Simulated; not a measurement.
Below: the absorbance of the free sheet against photon energy of Bi2Se2S (model structure).

Level of theory: DFT, PBE, plane-wave PAW, default files, scalar-relativistic, independent-particle optical response without local fields. Run with response mesh 12×12×1, line width 0.1 eV, cutoff 420 eV, fixed occupations, geometry relaxed. Values taken over the cell's volume include its vacuum. The atoms keep their fractional positions in the strained cell; they aren't relaxed. Excitons and phonon-assisted transitions are missing, and so are local fields; PBE gaps are as a rule too small, which pulls the onset down and the polarisability up, while the missing spin-orbit coupling works the other way with such heavy atoms.

The absorbance of the free sheet has structure finer than the step of the table below, so its rows give means over 1 eV, whole bins alone (the curve runs from 0 to 20 eV). Peaks (eV: height): E ∥ x 2.6: 37.2, 4.2: 24.1, 7.5: 19.5; E ∥ y 2.5: 37.6, 7.8: 17.7.

Table of absorbance of the free sheet by photon energy; means over each step:

| photon energy (eV) | E ∥ x (%) | E ∥ y (%) |
| --- | --- | --- |
| 1 | 0.201 | 0.0999 |
| 2 | 12.2 | 16.0 |
| 3 | 29.7 | 28.9 |
| 4 | 18.6 | 18.5 |
| 5 | 8.80 | 7.32 |
| 6 | 11.0 | 10.2 |
| 7 | 12.3 | 10.0 |
| 8 | 14.5 | 14.4 |
| 9 | 10.6 | 11.2 |
| 10 | 8.62 | 8.69 |
| 11 | 7.87 | 8.65 |
| 12 | 7.56 | 7.76 |
| 13 | 5.94 | 5.57 |
| 14 | 4.46 | 4.75 |
| 15 | 4.47 | 4.54 |
| 16 | 3.67 | 4.05 |
| 17 | 3.63 | 3.55 |
| 18 | 2.18 | 2.41 |
| 19 | 2.14 | 2.09 |

**Question.** What does this show?

Distinct peaks of the absorbance of the free sheet (E ∥ x) stand at 2.60, 4.20 and 7.55 eV; the one at 2.6 eV is strongest. It passes 3 % of its top at 1.45 eV. Light drives vertical transitions, so the absorption sets in only above the least direct gap, 1.41 eV, apart from the broadening.

Run time: 5.5 min on 4 threads of Intel Xeon Platinum 8375C at 2.90GHz (Ice Lake), shared host (SCF and optical response, PBE, Bi2Se2S, 5 atoms, k-mesh 8×8×1, cutoff 420 eV, dense mesh 12×12×1).

[Hosts, paths, dates, database ids (printed as entryN), source tags and the programs' standing remarks are cut or masked in the printed files.]
